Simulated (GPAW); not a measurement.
**TePb (Fm-3m): one start, several treatments of the self-energy**

It takes space group Fm-3m (No. 225, cubic). Conventional cell: a = 6.462 Å, b = 6.462 Å, c = 6.462 Å, α = 90.00°, β = 90.00°, γ = 90.00°. Nearest to Te lie 6 Pb at 3.23 Å. Pb has 6 Te at 3.23 Å nearest. Farther neighbours and most contacts between anions are not listed.

| Item | Value |
| --- | --- |
| method | DFT, PBE, plane waves, PAW (and 1 further level or step) |
| program | GPAW 26.7.0 |
| settings of one run | cutoff 450 eV, GPAW PAW setups 1.2.1 data release, 4×4×4 k-mesh, nbands 291 |
| cost | 3 runs, 12 min in all on 4 MPI ranks of Intel Xeon 6975P-C (Granite Rapids), shared host (the runs of this entry) |
| notes | The cell and positions come from the Crystallography Open Database and are kept as given unless a step says otherwise. Limits: no spin-orbit coupling. Against experiment, by G0W0, Godby-Needs plasmon pole: the gap of 0.84 eV lies +0.65 eV from the measured 0.19 eV (electronic, 4 K, quoted 2008); the gap of 0.84 eV lies +0.47 eV from the measured 0.37 eV (transport, 2015); the direct gap of 0.84 eV lies +0.52 eV from the measured 0.32 eV (direct, 300 K, quoted 2017). An exciton line or allowed optical edge lies below the quasiparticle gap by the binding energy; a forbidden edge can push the onset above it. These are gaps on the mesh, at modest bands and cutoff. The calculation has static nuclei and no excitons; a measured gap holds zero-point and thermal motion, which in such lone-pair compounds can raise it as well as lower it. With atoms this heavy the missing spin-orbit coupling can matter too. Bands and cutoff are finite, so the gap is not at the basis limit. The miss can reach some tenths of an eV and take either sign; the mesh is an error of its own. The 4×4×4 mesh is coarse for this cell, which bears on the long-range parts of exchange and screening. These scalar-relativistic gaps are then model values, not to be set against experiment, and a spin-orbit change taken from DFT can’t simply be added. |
| G0W0, Godby-Needs plasmon pole | 0.844 eV |
| G0W0 with rALDA vertex | 0.830 eV |
| known limits | not at the basis limit; model gap, bands may invert with spin-orbit coupling; no spin-orbit coupling; coarse k mesh |

G0W0 with rALDA vertex: −0.014 eV against G0W0, Godby-Needs plasmon pole, at other bands or cutoff, so not like for like. With the rALDA kernel as a vertex the gap is 0.81 eV (in the polarisability), 0.90 eV (in the self-energy) and 0.88 eV (in both), against 0.84 eV without.

[Runs of the session that timed out or met a known fault of the program may be left out.]

[Hosts, paths, dates, database ids (printed as entryN), source tags and the programs' standing remarks are cut or masked in the printed files.]
